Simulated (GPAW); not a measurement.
Consider C vacancy in HfC.

```xyz
15
Lattice="0.0000 4.6500 4.6500 4.6500 0.0000 4.6500 4.6500 4.6500 0.0000" Properties=species:S:1:pos:R:3 pbc="T T T"
Hf    2.3250    2.3250    2.3250
Hf    4.6500    4.6500    2.3729
Hf    4.6500    2.3729    4.6500
Hf    2.3729    4.6500    4.6500
Hf    6.9271    4.6500    4.6500
Hf    4.6500    6.9271    4.6500
Hf    4.6500    4.6500    6.9271
Hf    6.9750    6.9750    6.9750
C     2.3250    2.3250    0.0000
C     2.3250    0.0000    2.3250
C     0.0000    2.3250    2.3250
C     4.6500    6.9750    6.9750
C     6.9750    4.6500    6.9750
C     6.9750    6.9750    4.6500
C     4.6500    4.6500    4.6500
```

Absorber: atom 15, with 6 Hf at 2.28 Å (octahedral). Method: GPAW, PBE, excited-electron core hole (neutral cell), 15-atom cell with 6.6 Å between holes, 4×4×4 k points, dipole transitions, Gaussian full width 0.9 eV up to 4 eV, rising linearly to 3.5 eV at 25 eV, without spin-orbit coupling.

The database entry behind the starting cell differs from later determinations by our own check (about 0.2 % long), so it need not match the best structure at ambient conditions.

Q: Predict the near-edge structure at the C K edge.

Main maxima up to 24 eV above the zero (height): 3.4 eV (1.79), 4.6 eV (1.80), 6.4 eV (2.22), 11.2 eV (1.48) and 19.9 eV (0.49). A K edge sees empty p states; the first features are C p mixed into the empty d states of the Hf neighbours, and the broad ones above probably into the cations' higher empty bands. The total-energy difference is 281.38 eV. The functional leaves an error of a few eV in such absolute values.

The C K spectrum (energy from the lowest empty level; intensity scaled to a mean of 1 over the first 20 eV):

| E (eV) | intensity |
| --- | --- |
| -2.00 | 0.00 |
| -1.25 | 0.00 |
| -0.50 | 0.06 |
| 0.25 | 0.23 |
| 1.00 | 0.40 |
| 1.75 | 0.67 |
| 2.50 | 1.31 |
| 3.25 | 1.75 |
| 4.00 | 1.67 |
| 4.75 | 1.78 |
| 5.50 | 1.63 |
| 6.25 | 2.17 |
| 7.00 | 1.73 |
| 7.75 | 0.86 |
| 8.50 | 0.51 |
| 9.25 | 0.51 |
| 10.00 | 0.82 |
| 10.75 | 1.36 |
| 11.50 | 1.45 |
| 12.25 | 1.23 |
| 13.00 | 1.09 |
| 13.75 | 0.97 |
| 14.50 | 0.88 |
| 15.25 | 0.83 |
| 16.00 | 0.70 |
| 16.75 | 0.50 |
| 17.50 | 0.36 |
| 18.25 | 0.36 |
| 19.00 | 0.44 |
| 19.75 | 0.49 |
| 20.50 | 0.47 |
| 21.25 | 0.41 |
| 22.00 | 0.34 |
| 22.75 | 0.29 |
| 23.50 | 0.27 |
| 24.25 | 0.30 |
| 25.00 | 0.39 |
| 25.75 | 0.55 |
| 26.50 | 0.77 |
| 27.25 | 0.99 |

The hole lies in one spin channel, while the script sums the empty states of both and takes the lower zero; where the two channels are split, this blurs and shifts the curve. The starting moments shrank to 0.00 μB or less, so this is hardly a magnetic state. In so small a cell the defects form an ordered array, and no site is far from one. The mesh is coarse (0.29 Å⁻¹ between points), so small maxima may be mesh ripples.

Run times and hardware (GPAW, PBE, spin-polarised, Hf8C7, 15 atoms, k-mesh 3×3×3, cutoff 400 eV), all on 4 MPI ranks of Arm Neoverse V1, shared host:

| run | spectrum's k-mesh | empty bands | core hole | wall time |
| --- | --- | --- | --- | --- |
| SCF | – | – | – | 85 s |
| core-level spectrum | 4×4×4 | 136 | XCH | 3.1 min |

[Banner, clock and machine lines of the logs are left out without a mark of their own.]

[Logs are printed without paths, hosts, clocks, repeated set-up lines and the standing remarks that a program may print on its own settings, such as how far it seeks lower states.]

[Hosts, paths, dates, database ids (printed as entryN), source tags and the programs' standing remarks are cut or masked in the printed files.]

[Lists of maxima count a maximum above −3 eV only where it reaches 4 % of the highest in the window and stands out from its surroundings by 2 % of it (1.5 % where it reaches 55 %); shoulders and weaker maxima are passed over, and of the rest the first, up to two pre-edge ones and the few strongest are named.]
